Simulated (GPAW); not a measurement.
Consider KTiS2 (R-3m).

```xyz
4
Lattice="1.8313 1.0573 7.2969 -1.8313 1.0573 7.2969 0.0000 -2.1146 7.2969" Properties=species:S:1:pos:R:3 pbc="T T T"
Ti    0.0000    0.0000    0.0000
K     0.0000    0.0000   10.9453
S     0.0000    0.0000    5.9220
S     0.0000    0.0000   15.9686
```

Absorber: atom 1, with 6 S at 2.52 Å (octahedral, site symmetry -3m). Method: GPAW, LDA, excited-electron core hole (neutral cell), 16-atom cell with 7.3 Å between holes, 4×4×4 k points, dipole transitions, Gaussian full width 0.9 eV up to 4 eV, rising linearly to 3.5 eV at 25 eV.

**Question.** Predict the near-edge structure at the Ti L₃ edge.

Main maxima up to 30 eV above the zero (height): 0.4 eV (7.24), 1.6 eV (6.41) and 8.3 eV (0.68). At an L edge the dipole rule selects empty d (and weakly s) states on the absorber, and the strong line at the onset measures the empty part of its d band. 2p–3d multiplets, which reshape such L edges, aren't in a one-electron spectrum. The total-energy difference is 456.08 eV. Two terms are added: -1.48 eV, since the hole is spin-paired here and a spin-polarised one costs that much less in the free atom (computed apart); −2.13 eV, a third of the tabulated L₂–L₃ splitting, since the scalar-relativistic hole is their mean. The photon energy is then 452.47 eV. The tabulated edge of the element is 453.8 eV. The functional leaves an error of a few eV in such absolute values.

The Ti L₃ spectrum (energy from the lowest empty level; intensity scaled to a mean of 1 over the first 20 eV; polarised curves are means over the symmetry-equivalent atoms):

```
E (eV)  isotropic  ε ⊥ c  ε ∥ c
  -2.0       0.00   0.00   0.00
  -1.4       0.00   0.00   0.00
  -0.8       0.23   0.23   0.23
  -0.2       3.27   3.46   2.87
   0.4       7.24   8.07   5.58
   1.0       5.08   5.05   5.14
   1.6       6.41   5.85   7.51
   2.2       3.07   2.83   3.54
   2.8       0.43   0.43   0.42
   3.4       0.30   0.35   0.19
   4.0       0.25   0.28   0.17
   4.6       0.22   0.24   0.16
   5.2       0.24   0.26   0.20
   5.8       0.29   0.31   0.25
   6.4       0.35   0.38   0.30
   7.0       0.48   0.49   0.47
   7.6       0.61   0.60   0.65
   8.2       0.68   0.67   0.71
   8.8       0.66   0.66   0.67
   9.4       0.61   0.60   0.62
  10.0       0.57   0.56   0.60
  10.6       0.50   0.49   0.54
  11.2       0.40   0.39   0.42
  11.8       0.31   0.31   0.31
  12.4       0.27   0.28   0.26
  13.0       0.27   0.27   0.26
  13.6       0.27   0.28   0.27
  14.2       0.28   0.29   0.27
  14.8       0.29   0.30   0.26
  15.4       0.30   0.31   0.26
  16.0       0.31   0.33   0.28
  16.6       0.33   0.34   0.31
  17.2       0.35   0.34   0.35
  17.8       0.36   0.35   0.39
  18.4       0.37   0.35   0.42
  19.0       0.38   0.36   0.43
  19.6       0.38   0.36   0.42
  20.2       0.36   0.35   0.40
  20.8       0.34   0.33   0.36
  21.4       0.33   0.32   0.34
  22.0       0.33   0.33   0.34
  22.6       0.35   0.35   0.35
  23.2       0.38   0.39   0.37
  23.8       0.40   0.41   0.38
  24.4       0.42   0.43   0.39
  25.0       0.42   0.44   0.39
  25.6       0.43   0.44   0.39
  26.2       0.42   0.44   0.39
  26.8       0.42   0.42   0.40
  27.4       0.41   0.41   0.41
  28.0       0.41   0.40   0.42
  28.6       0.41   0.40   0.43
  29.2       0.41   0.40   0.44
  29.8       0.41   0.40   0.43
  30.4       0.40   0.40   0.42
  31.0       0.39   0.39   0.39
  31.6       0.38   0.38   0.36
```

One-electron theory leaves out the 2p–3d multiplets that shape measured L edges of 3d elements, and the L₂ edge isn't added. The primitive cell holds an odd number of electrons, so a spin-paired run has to come out metallic; that is right for a metal, but some such compounds are magnetic or distorted insulators. The mesh is coarse (0.29 Å⁻¹ between points), so small maxima may be mesh ripples. Lifetime broadening is put in by hand, and intensities beyond about 20 eV depend on it and on the partial waves; weight that the partial waves miss at high energy is lost. The structure is a computed Materials Project entry and may be a hypothetical form.

Wall times of the underlying runs (GPAW, LDA, KTiS2, cutoff 430 eV), all on 4 MPI ranks of Arm Neoverse V2, shared host:

| run | atoms | k-mesh | spectrum's k-mesh | empty bands | core hole | wall time |
| --- | --- | --- | --- | --- | --- | --- |
| SCF | 4 | 8×8×8 | – | – | – | 86 s |
| core-level spectrum | 16 | 3×3×3 | 4×4×4 | 224 | XCH | 9.6 min |

[Banner, clock and machine lines of the logs are left out without a mark of their own.]

[Logs are printed without paths, hosts, clocks, repeated set-up lines and the standing remarks that a program may print on its own settings, such as how far it seeks lower states.]

[Hosts, paths, dates, database ids (printed as entryN), source tags and the programs' standing remarks are cut or masked in the printed files.]

[Lists of maxima count a maximum above −3 eV only where it reaches 4 % of the highest in the window and stands out from its surroundings by 2 % of it (1.5 % where it reaches 55 %); shoulders and weaker maxima are passed over, and of the rest the first, up to two pre-edge ones and the few strongest are named.]
